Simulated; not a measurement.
**Au_Zn (−1) in a 72-atom cell of ZnO (P6_3mc)**

How does the lattice of ZnO (P6_3mc) respond to Au_Zn at charge −1, and which states lie at the filling edge? The model is a cell of 72 host atoms with 1 Zn taken out and 1 Au put in.

Calculated with an electronic-structure code; plane-wave PAW DFT, r2SCAN; relaxation and single points of a defect supercell at fixed charge in a uniform background.

### 1. Starting point

The cell holds 72 atoms: 35 Zn, 36 O and 1 Au. Its edges and angles: a = 9.705 Å, b = 9.705 Å, c = 10.424 Å, α = 90.0°, β = 90.0°, γ = 120.0°. It derives from ZnO (space group P6_3mc). Nearest the centre at fractional (0.444, 0.556, 0.500): Au38 at 0.00 Å, O11 at 1.97 Å, O43 at 1.97 Å, O35 at 1.97 Å, O40 at 1.98 Å, Zn9 at 3.21 Å, Zn41 at 3.21 Å, Zn13 at 3.21 Å. The cell carries charge −1.

The host's dielectric constants go in as inputs: (5.30, 5.30, 5.34) for the electrons alone, (10.07, 10.07, 10.93) with the ions, from a response run on this crystal (DFPT, PBEsol) at that run's own cell.

The cell's shortest repeat is 9.7 Å.

### 2. Geometry, r2SCAN

Each atom starts 0.05 Å or so off its site in a random direction: a symmetric start keeps its symmetry, and would miss off-centre moves and Jahn–Teller distortions. Forces are taken at one point at (¼, ¼, ¼). The cell holds 1 electron more than the neutral one, with a uniform background that keeps it neutral on the whole.

File qm1.relax/input.yaml:

```yaml
crystal:
  lattice:
    - [9.70468648, 0.0, 0.0]
    - [-4.85234324, 8.40450503, 0.0]
    - [0.0, 0.0, 10.424417]
  atoms:
    - { symbol: Zn, position: [0.22222222, 0.11111111, 0.25020876] }
    - { symbol: Zn, position: [0.11111111, 0.22222222, 0.00020876] }
    - { symbol: O, position: [0.22222222, 0.11111111, 0.43994624] }
    - { symbol: O, position: [0.11111111, 0.22222222, 0.18994624] }
    - { symbol: Zn, position: [0.22222222, 0.11111111, 0.75020876] }
    - { symbol: Zn, position: [0.11111111, 0.22222222, 0.50020876] }
    - { symbol: O, position: [0.22222222, 0.11111111, 0.93994624] }
    - { symbol: O, position: [0.11111111, 0.22222222, 0.68994624] }
    - { symbol: Zn, position: [0.22222222, 0.44444444, 0.25020876] }
    - { symbol: Zn, position: [0.11111111, 0.55555556, 0.00020876] }
    - { symbol: O, position: [0.22222222, 0.44444444, 0.43994624] }
    - { symbol: O, position: [0.11111111, 0.55555556, 0.18994624] }
    - { symbol: Zn, position: [0.22222222, 0.44444444, 0.75020876] }
    - { symbol: Zn, position: [0.11111111, 0.55555556, 0.50020876] }
    - { symbol: O, position: [0.22222222, 0.44444444, 0.93994624] }
    - { symbol: O, position: [0.11111111, 0.55555556, 0.68994624] }
    - { symbol: Zn, position: [0.22222222, 0.77777778, 0.25020876] }
    - { symbol: Zn, position: [0.11111111, 0.88888889, 0.00020876] }
    - { symbol: O, position: [0.22222222, 0.77777778, 0.43994624] }
    - { symbol: O, position: [0.11111111, 0.88888889, 0.18994624] }
    - { symbol: Zn, position: [0.22222222, 0.77777778, 0.75020876] }
    - { symbol: Zn, position: [0.11111111, 0.88888889, 0.50020876] }
    - { symbol: O, position: [0.22222222, 0.77777778, 0.93994624] }
    - { symbol: O, position: [0.11111111, 0.88888889, 0.68994624] }
    - { symbol: Zn, position: [0.55555556, 0.11111111, 0.25020876] }
    - { symbol: Zn, position: [0.44444444, 0.22222222, 0.00020876] }
    - { symbol: O, position: [0.55555556, 0.11111111, 0.43994624] }
    - { symbol: O, position: [0.44444444, 0.22222222, 0.18994624] }
    - { symbol: Zn, position: [0.55555556, 0.11111111, 0.75020876] }
    - { symbol: Zn, position: [0.44444444, 0.22222222, 0.50020876] }
    - { symbol: O, position: [0.55555556, 0.11111111, 0.93994624] }
    - { symbol: O, position: [0.44444444, 0.22222222, 0.68994624] }
    - { symbol: Zn, position: [0.55555556, 0.44444444, 0.25020876] }
    - { symbol: Zn, position: [0.44444444, 0.55555556, 0.00020876] }
    - { symbol: O, position: [0.55555556, 0.44444444, 0.43994624] }
    - { symbol: O, position: [0.44444444, 0.55555556, 0.18994624] }
    - { symbol: Zn, position: [0.55555556, 0.44444444, 0.75020876] }
    - { symbol: Au, position: [0.44444444, 0.55555556, 0.50020876] }
    - { symbol: O, position: [0.55555556, 0.44444444, 0.93994624] }
    - { symbol: O, position: [0.44444444, 0.55555556, 0.68994624] }
    - { symbol: Zn, position: [0.55555556, 0.77777778, 0.25020876] }
    - { symbol: Zn, position: [0.44444444, 0.88888889, 0.00020876] }
    - { symbol: O, position: [0.55555556, 0.77777778, 0.43994624] }
    - { symbol: O, position: [0.44444444, 0.88888889, 0.18994624] }
    - { symbol: Zn, position: [0.55555556, 0.77777778, 0.75020876] }
    - { symbol: Zn, position: [0.44444444, 0.88888889, 0.50020876] }
    - { symbol: O, position: [0.55555556, 0.77777778, 0.93994624] }
    - { symbol: O, position: [0.44444444, 0.88888889, 0.68994624] }
    - { symbol: Zn, position: [0.88888889, 0.11111111, 0.25020876] }
    - { symbol: Zn, position: [0.77777778, 0.22222222, 0.00020876] }
    - { symbol: O, position: [0.88888889, 0.11111111, 0.43994624] }
    - { symbol: O, position: [0.77777778, 0.22222222, 0.18994624] }
    - { symbol: Zn, position: [0.88888889, 0.11111111, 0.75020876] }
    - { symbol: Zn, position: [0.77777778, 0.22222222, 0.50020876] }
    - { symbol: O, position: [0.88888889, 0.11111111, 0.93994624] }
    - { symbol: O, position: [0.77777778, 0.22222222, 0.68994624] }
    - { symbol: Zn, position: [0.88888889, 0.44444444, 0.25020876] }
    - { symbol: Zn, position: [0.77777778, 0.55555556, 0.00020876] }
    - { symbol: O, position: [0.88888889, 0.44444444, 0.43994624] }
    - { symbol: O, position: [0.77777778, 0.55555556, 0.18994624] }
    - { symbol: Zn, position: [0.88888889, 0.44444444, 0.75020876] }
    - { symbol: Zn, position: [0.77777778, 0.55555556, 0.50020876] }
    - { symbol: O, position: [0.88888889, 0.44444444, 0.93994624] }
    - { symbol: O, position: [0.77777778, 0.55555556, 0.68994624] }
    - { symbol: Zn, position: [0.88888889, 0.77777778, 0.25020876] }
    - { symbol: Zn, position: [0.77777778, 0.88888889, 0.00020876] }
    - { symbol: O, position: [0.88888889, 0.77777778, 0.43994624] }
    - { symbol: O, position: [0.77777778, 0.88888889, 0.18994624] }
    - { symbol: Zn, position: [0.88888889, 0.77777778, 0.75020876] }
    - { symbol: Zn, position: [0.77777778, 0.88888889, 0.50020876] }
    - { symbol: O, position: [0.88888889, 0.77777778, 0.93994624] }
    - { symbol: O, position: [0.77777778, 0.88888889, 0.68994624] }
  host:
    repeats: [3, 3, 2]
    atoms:
      - { symbol: Zn, position: [0.66666667, 0.33333333, 0.50041752] }
      - { symbol: Zn, position: [0.33333333, 0.66666667, 0.00041752] }
      - { symbol: O, position: [0.66666667, 0.33333333, 0.87989248] }
      - { symbol: O, position: [0.33333333, 0.66666667, 0.37989248] }
total_charge: -1
basis:
  ecutwfc: 500
  xc_grid: 2
hamiltonian:
  xc: r2scan
  pseudopotentials: { kind: paw, paw: { folder: soft_1 } }
kpoints:
  mp_grid: { grid: [1, 1, 1], shift: [0.25, 0.25, 0.25] }
scf:
  occupations: { method: fixed }
  max_iter: 100
output:
  forces: true
  charged_corrections:
    epsilon: [5.3, 5.3, 5.34]
    static_epsilon: [10.07, 10.07, 10.93]
    defect_position: [0.444444, 0.555556, 0.500209]
relax:
  f_tol: 0.02
  max_steps: 80
  random_displacement: { amplitude: 0.05, seed: 6268 }
checkpoint:
  write: "../qm1.relax.run"
  compress: false
  write_wavefunctions: true
  write_every: 100000
```

Started as:

```
$ dft run input.yaml --threads 4 --pin off --max-ram 15073MiB --backend cpu --events-out ev --progress --plain --runs-dir out
```

Numbers of over 12 decimals in the logs are rounded to 6 here.

Log:

```text
[... repeated set-up lines and file paths are left out, and long positions are rounded to six places ...]
Engine: dft, aarch64-unknown-linux-gnu
Pseudopotentials: kind: paw
Pseudopotential: Zn, paw, valence charge 12, recommended cutoff 500 eV (meta_gga), soft_1/Zn.paw
Pseudopotential: O, paw, valence charge 6, recommended cutoff 500 eV (meta_gga), soft_1/O.paw
Pseudopotential: Au, paw, valence charge 19, recommended cutoff 500 eV (meta_gga), soft_1/Au.paw
Functional definition: r2SCAN
  parameter k0 = 0.174
  parameter k1 = 0.065
  parameter a1 = 4.9479
  exchange = r2scan_x(k0 = k0, k1 = k1, a1 = a1)
  correlation = r2scan_c
Crystal: 72 atoms, lattice volume = 850.248 Å³
Basis set: ecut = 500 eV, 21561 PW (Γ), exchange–correlation on 144×144×160 points (8 copies of the dense FFT grid, shifted against one another)
Bands: 400, of which v1, the nominal top of the filled ones, is band 328 counted from 1 (327 counted from 0)
Symmetry: 1 space group operations
k-points: 1
Non-local potential: Zn, projectors of the file, l = 0: 2, l = 1: 2, l = 2: 3, l = 3: 1
Non-local potential: O, projectors of the file, l = 0: 2, l = 1: 2, l = 2: 1
Non-local potential: Au, projectors of the file, l = 0: 3, l = 1: 2, l = 2: 2, l = 3: 1
PAW form: soft (Blöchl's): semilocal exchange-correlation on the pseudo side does not see the compensation charge
PAW frozen core: Zn, regenerated for the run's functional (the file was generated under x = pbe(κ = 0.804, μ = 0.219515), c = pbe(β = 0.066725))
PAW frozen core: O, regenerated for the run's functional (the file was generated under x = pbe(κ = 0.804, μ = 0.219515), c = pbe(β = 0.066725))
PAW frozen core: Au, regenerated for the run's functional (the file was generated under x = pbe(κ = 0.804, μ = 0.219515), c = pbe(β = 0.066725))
PAW one-centre angular grid: Zn, 590 points (default); XC on 160 Gauss nodes
PAW one-centre angular grid: O, 302 points (default); XC on 160 Gauss nodes
PAW one-centre angular grid: Au, 590 points (default); XC on 160 Gauss nodes
Initial density: superposition of atomic densities (chi_scale 0.1, normalization cell, long waves kept (reshape's long-wave potential 0.45 eV rms))
Initial wavefunctions: pseudopotential atomic-orbital guess
Functional: x = r2scan, c = r2scan; τ floored in thin density (d = 2e-4 eV/Å³)
SCF iter   1: F=—  HF=-150069.189608 eV  |F-HF|=—  |Δ(HF+E_count)|=         —  Δρ=1.54e-1  dr2=3.88e2  dr2_τ=9.63e0  ethr=3.10e-3  ⟨swp⟩=5.0  Hψ=1469  notcnv=0  defer=69
preconditioner: auto → Resta (q_TF=auto, 2.613 Å⁻¹)  ε∞=5.8  [insulator: Δε(μ)=0.032 eV  Ē_g=14.795 eV  n_scr=242 (ndim 8)  ℏωp=32.4 eV  f_vac=0.000  ε∞_Penn≈5.8]
SCF iter   2: F=—  HF=-150056.868764 eV  |F-HF|=—  |Δ(HF+E_count)|=    1.23e1  Δρ=6.96e-2  dr2=6.05e1  dr2_τ=1.59e1  ethr=3.10e-3  ⟨swp⟩=4.0  Hψ=1064  notcnv=0  defer=70
SCF iter   3: F=—  HF=-150045.324645 eV  |F-HF|=—  |Δ(HF+E_count)|=    1.15e1  Δρ=4.20e-2  dr2=2.43e1  dr2_τ=7.16e-1  ethr=3.10e-3  ⟨swp⟩=3.0  Hψ=776  notcnv=0  defer=68
SCF iter   4: F=—  HF=-150040.387033 eV  |F-HF|=—  |Δ(HF+E_count)|=    4.94e0  Δρ=2.84e-2  dr2=1.06e1  dr2_τ=6.56e-1  ethr=3.10e-3  ⟨swp⟩=3.0  Hψ=780  notcnv=0  defer=69
SCF iter   5: F=—  HF=-150039.760127 eV  |F-HF|=—  |Δ(HF+E_count)|=   6.27e-1  Δρ=7.66e-3  dr2=9.90e-1  dr2_τ=8.30e-2  ethr=1.61e-3  ⟨swp⟩=2.0  Hψ=767  notcnv=0  defer=70
SCF iter   6: F=—  HF=-150039.785590 eV  |F-HF|=—  |Δ(HF+E_count)|=   2.55e-2  Δρ=5.19e-3  dr2=5.38e-1  dr2_τ=1.46e-2  ethr=1.51e-4  ⟨swp⟩=2.0  Hψ=766  notcnv=0  defer=70
SCF iter   7: F=—  HF=-150039.753293 eV  |F-HF|=—  |Δ(HF+E_count)|=   3.23e-2  Δρ=3.20e-3  dr2=2.71e-1  dr2_τ=6.27e-3  ethr=8.20e-5  ⟨swp⟩=2.0  Hψ=656  notcnv=0  defer=70
SCF iter   8: F=—  HF=-150039.719232 eV  |F-HF|=—  |Δ(HF+E_count)|=   3.41e-2  Δρ=9.45e-4  dr2=1.57e-2  dr2_τ=3.34e-4  ethr=4.13e-5  ⟨swp⟩=2.0  Hψ=341  notcnv=0  defer=70
SCF iter   9: F=—  HF=-150039.717610 eV  |F-HF|=—  |Δ(HF+E_count)|=   1.62e-3  Δρ=4.57e-4  dr2=1.22e-3  dr2_τ=1.43e-4  ethr=2.40e-6  ⟨swp⟩=3.0  Hψ=622  notcnv=0  defer=70
SCF iter  10: F=—  HF=-150039.718198 eV  |F-HF|=—  |Δ(HF+E_count)|=   5.88e-4  Δρ=1.84e-4  dr2=2.78e-4  dr2_τ=2.53e-5  ethr=1.86e-7  ⟨swp⟩=2.0  Hψ=660  notcnv=0  defer=67
SCF iter  11: F=—  HF=-150039.718149 eV  |F-HF|=—  |Δ(HF+E_count)|=   4.89e-5  Δρ=7.20e-5  dr2=4.03e-5  dr2_τ=1.55e-6  ethr=4.24e-8  ⟨swp⟩=2.0  Hψ=630  notcnv=0  defer=67
SCF iter  12: F=-150039.718138 eV  HF=-150039.718143 eV  |F-HF|=4.73e-6  |Δ(HF+E_count)|=   6.22e-6  Δρ=3.13e-5  dr2=8.22e-6  dr2_τ=4.64e-7  ethr=1.52e-9  ⟨swp⟩=4.0  Hψ=1348  notcnv=0
SCF 1 converged in 12 iterations: F = -150039.718138 eV  dr2 = 8.22e-6
  greatest PAW one-centre occupation: 1.001 electrons in one spin orbital (limit 2), on the Au atom at site 37 (counted from 0), in its partial waves of l = 1
relax step   1: F+E_penalty+E_count = -150039.71813806 eV  Δ(F+E_penalty+E_count) = +0.000e0 eV  max|allowed force component| = 6.944e0 eV/Å  Δτ_max = 0.0000 Å  (12 SCF iters, dr2 threshold 1.00e-5 eV, accepted)
[... the SCF cycles and remarks between the steps are left out from here to the last step ...]
relax step   2: F+E_penalty+E_count = -150042.96996079 eV  Δ(F+E_penalty+E_count) = -3.252e0 eV  max|allowed force component| = 2.827e0 eV/Å  Δτ_max = 0.1956 Å  (7 SCF iters, dr2 threshold 1.00e-4 eV, accepted)
relax step   3: F+E_penalty+E_count = -150044.29288127 eV  Δ(F+E_penalty+E_count) = -1.323e0 eV  max|allowed force component| = 3.559e-1 eV/Å  Δτ_max = 0.1955 Å  (7 SCF iters, dr2 threshold 1.00e-4 eV, accepted)
relax step   4: F+E_penalty+E_count = -150044.38427327 eV  Δ(F+E_penalty+E_count) = -9.139e-2 eV  max|allowed force component| = 2.674e-1 eV/Å  Δτ_max = 0.0697 Å  (7 SCF iters, dr2 threshold 7.92e-6 eV, accepted)
relax step   5: F+E_penalty+E_count = -150044.45112772 eV  Δ(F+E_penalty+E_count) = -6.685e-2 eV  max|allowed force component| = 3.186e-1 eV/Å  Δτ_max = 0.1555 Å  (7 SCF iters, dr2 threshold 4.47e-6 eV, accepted)
relax step   6: F+E_penalty+E_count = -150044.51743051 eV  Δ(F+E_penalty+E_count) = -6.630e-2 eV  max|allowed force component| = 3.409e-1 eV/Å  Δτ_max = 0.1950 Å  (7 SCF iters, dr2 threshold 5.73e-5 eV, accepted)
relax step   7: F+E_penalty+E_count = -150044.55783871 eV  Δ(F+E_penalty+E_count) = -4.041e-2 eV  max|allowed force component| = 5.542e-1 eV/Å  Δτ_max = 0.1904 Å  (6 SCF iters, dr2 threshold 1.00e-4 eV, accepted)
relax step   8: F+E_penalty+E_count = -150044.69195901 eV  Δ(F+E_penalty+E_count) = -1.341e-1 eV  max|allowed force component| = 2.431e-1 eV/Å  Δτ_max = 0.1714 Å  (7 SCF iters, dr2 threshold 1.00e-4 eV, accepted)
relax step   9: F+E_penalty+E_count = -150044.67220445 eV  Δ(F+E_penalty+E_count) = +1.975e-2 eV  max|allowed force component| = 8.351e-1 eV/Å  Δτ_max = 0.1387 Å  (7 SCF iters, dr2 threshold 1.14e-5 eV, rejected (line search))
relax step  10: F+E_penalty+E_count = -150044.71684701 eV  Δ(F+E_penalty+E_count) = -2.489e-2 eV  max|allowed force component| = 5.964e-2 eV/Å  Δτ_max = 0.0694 Å  (9 SCF iters, accepted)
relax step  11: F+E_penalty+E_count = -150044.71946635 eV  Δ(F+E_penalty+E_count) = -2.619e-3 eV  max|allowed force component| = 2.485e-2 eV/Å  Δτ_max = 0.0385 Å  (8 SCF iters, accepted)
SCF iter   1: F=—  HF=-150044.717380 eV  |F-HF|=—  |Δ(HF+E_count)|=         —  Δρ=4.16e-4  dr2=6.84e-4  dr2_τ=5.71e-3  ethr=9.34e-7  ⟨swp⟩=5.0  Hψ=915  notcnv=0  defer=70
SCF iter   2: F=—  HF=-150044.718839 eV  |F-HF|=—  |Δ(HF+E_count)|=   1.46e-3  Δρ=2.14e-4  dr2=1.50e-4  dr2_τ=7.33e-6  ethr=1.04e-7  ⟨swp⟩=2.0  Hψ=766  notcnv=0  defer=70
SCF iter   3: F=—  HF=-150044.718860 eV  |F-HF|=—  |Δ(HF+E_count)|=   2.07e-5  Δρ=5.59e-5  dr2=1.42e-5  dr2_τ=2.46e-6  ethr=2.29e-8  ⟨swp⟩=2.0  Hψ=661  notcnv=0  defer=66
SCF iter   4: F=—  HF=-150044.719565 eV  |F-HF|=—  |Δ(HF+E_count)|=   7.05e-4  Δρ=1.75e-5  dr2=1.82e-6  dr2_τ=2.52e-7  ethr=2.17e-9  ⟨swp⟩=2.0  Hψ=661  notcnv=0  defer=66
SCF iter   5: F=—  HF=-150044.719565 eV  |F-HF|=—  |Δ(HF+E_count)|=   1.31e-7  Δρ=6.59e-6  dr2=3.45e-7  dr2_τ=2.28e-8  ethr=2.77e-10  ⟨swp⟩=2.0  Hψ=658  notcnv=0  defer=66
SCF iter   6: F=-150044.719565 eV  HF=-150044.719565 eV  |F-HF|=8.86e-8  |Δ(HF+E_count)|=   1.17e-7  Δρ=3.75e-6  dr2=9.85e-8  dr2_τ=5.46e-9  ethr=1.52e-11  ⟨swp⟩=4.0  Hψ=1388  notcnv=0
SCF 12 converged in 6 iterations: F = -150044.719565 eV  dr2 = 9.85e-8
relax step  12: F+E_penalty+E_count = -150044.71956513 eV  Δ(F+E_penalty+E_count) = -9.878e-5 eV  max|allowed force component| = 1.526e-2 eV/Å  Δτ_max = 0.0062 Å  (6 SCF iters, accepted)
NSCF: frozen V_eff on 1 k-points
the band table was solved once a step of the walk had ended and its energy, with any forces and stress, was formed, with the checks that follow a solve (1576 applications of the Hamiltonian). They found nothing against the state; [...]
iter 1 solved again at ethr=1.50e-11 eV; its pass at ethr=3.10e-3 eV (dr2=9.87e-8 eV) is discarded
SCF iter   1: F=—  HF=-150044.719565 eV  |F-HF|=—  |Δ(HF+E_count)|=         —  Δρ=3.75e-6  dr2=9.84e-8  dr2_τ=5.46e-9  ethr=1.50e-11  ⟨swp⟩=1.0  Hψ=1109  notcnv=0
SCF iter   2: F=-150044.719565 eV  HF=-150044.719565 eV  |F-HF|=3.49e-9  |Δ(HF+E_count)|=   2.31e-8  Δρ=1.45e-6  dr2=2.28e-8  dr2_τ=1.31e-9  ethr=1.50e-11  ⟨swp⟩=4.0  Hψ=1345  notcnv=0
SCF 13 converged in 2 iterations: F = -150044.719565 eV  dr2 = 2.28e-8
NSCF: frozen V_eff on 1 k-points
the band table was solved once a step of the walk had ended and its energy, with any forces and stress, was formed, with the checks that follow a solve (1129 applications of the Hamiltonian). They found nothing against the state; [...]
SCF converged after 2 iterations
Free energy (F): -150044.719565 eV
Harris-Foulkes:  -150044.719565 eV  (|F-HF|=3.49e-9)
Internal energy: -150044.719565 eV  (E = F + TS)
E sigma→0 (E₀):  -150044.719565 eV
Fermi energy:    7.708816 eV
--- Per-component energies (eV) ---
  E_band       = 529.648967
  E_kinetic    = 11795.906050
  E_local      = -80408.211397  (includes V_loc(G=0)·N_el)
  E_nonlocal   = 31093.301036
  E_hartree    = 30448.195844
  E_xc         = -5192.470081
  E_vxc        = -5742.231777  (∫ρ·V_xc dr)
  E_paw        = -82849.463438  (= ΣΔE_a)
  E_vpaw       = -17447.118651  (= ΣTr[D̂ρ^β])
  E_aug_tail   = 0.011515  (compensation charges beyond the density's cutoff)
  E_vtau       = 341.602244  (kinetic-family band-sum trace: ∫τ·v_τ [+ j·A + Jᵃ·Aᵃ] dr)
  E_ewald      = -54924.271174
  E_core_change = -7.717919  (= ΣΔE_core)
  E_smearing   = -0.000000  (= −TS)
  E_closure    = -0.000000  (closes the sum)
  E_deformation_potential = -14.356952  (in the stress; not in F)
  Σ components = -150044.719565   (vs F -150044.719565, Δ=0.00e0)
--- Forces (eV/Å), atoms counted from 1 ---
  atom   1  Zn     0.00000888     0.00217884     0.00212632
  atom   2  Zn    -0.00139056    -0.00266348    -0.00014226
  [... 6 atoms left out ...]
  atom   9  Zn    -0.00142887     0.00014305    -0.00104015
  [... 1 atom left out ...]
  atom  11  O      0.00235619     0.00085553    -0.00124128
  [... 1 atom left out ...]
  atom  13  Zn     0.00402690     0.00403151    -0.00072564
  [... 19 atoms left out ...]
  atom  33  Zn     0.00171367    -0.00000071    -0.00096319
  [... 1 atom left out ...]
  atom  35  O     -0.00226449     0.00176095    -0.00175442
  [... 2 atoms left out ...]
  atom  38  Au     0.00005859     0.00389754     0.00447127
  [... 1 atom left out ...]
  atom  40  O      0.00053907    -0.01525284     0.00451172
  atom  41  Zn     0.00037369     0.00465107     0.00071342
  [... 1 atom left out ...]
  atom  43  O      0.00101979    -0.00217867    -0.01462235
  [... 1 atom left out ...]
  atom  45  Zn    -0.00048026     0.00587376     0.00137618
  [... 27 atoms left out ...]
  max |Σ_I F_I| component: 1.29e-2 eV/Å
--- Charged-cell corrections in eV (Makov–Payne, q = -1.000 e, ε = [10.070, 10.070, 10.930]) ---
  F (periodic)     = -150044.719565  (uncorrected; the corrections below are reported, never added to it)
  E_corr1          = +0.209311  (monopole, q²α_M/2ε̄L, of the cell on which ε is isotropic)
  F Makov-Payne    = -150044.510254  (F + E_corr1; no measured alignment; for a localised charge, not one spread in a band: unchecked)
  no potential alignment in this run, which stands beside a crystal: run the host's input off dft write-host-input, and read the two finished runs by dft place-levels (neither reads a slab, a wire or a sheet, whose cell leaves a vacuum)
--- Band table (eV) ---
  k-point 0: bands = ["-98.2668", "-49.3321", "-48.9649", "-48.9499", [... 392 left out ...] "17.9224", "17.9518", "18.0486", "18.1259"]
--- Relaxed structure (12 steps of the walk, 11 accepted, 0 SCFs on fresh bases) ---
  F+E_penalty+E_count = -150044.71956513 eV   max|allowed force component| = 1.526e-2 eV/Å
  atoms:
    - { symbol: Zn, position: [0.221907, 0.109755, 0.251538] }
    - { symbol: Zn, position: [0.108915, 0.218822, 0.002249] }
    [... 6 atoms left out ...]
    - { symbol: Zn, position: [0.224966, 0.444126, 0.250737] }
    [... 1 atom left out ...]
    - { symbol: O, position: [0.204804, 0.434147, 0.432998] }
    [... 1 atom left out ...]
    - { symbol: Zn, position: [0.207912, 0.434258, 0.753321] }
    [... 19 atoms left out ...]
    - { symbol: Zn, position: [0.553285, 0.444144, 0.250535] }
    [... 1 atom left out ...]
    - { symbol: O, position: [0.561793, 0.434994, 0.433059] }
    [... 2 atoms left out ...]
    - { symbol: Au, position: [0.477366, 0.623456, 0.539513] }
    [... 1 atom left out ...]
    - { symbol: O, position: [0.434693, 0.536366, 0.726214] }
    - { symbol: Zn, position: [0.554568, 0.775029, 0.230226] }
    [... 1 atom left out ...]
    - { symbol: O, position: [0.572496, 0.811470, 0.412193] }
    [... 1 atom left out ...]
    - { symbol: Zn, position: [0.556190, 0.779125, 0.751941] }
    [... 27 atoms left out ...]
```

Wall time 7.3 min (4 threads of Arm Neoverse V1, shared host); peak memory 2.9 GiB; 28 min of CPU time.

(Part 1 of 2 ends here.)

[Logs are printed without paths, hosts, clocks, repeated set-up lines and the standing remarks that a program may print on its own settings, such as how far it seeks lower states.]

[Hosts, paths, dates, database ids (printed as entryN), source tags and the programs' standing remarks are cut or masked in the printed files.]

[A defect's name tells the site on which it was built; relaxed atoms can leave that site.]

[For some hosts the program warned that the k-mesh of the response run may be too coarse for force constants and the static dielectric constant; such warnings are not shown here.]
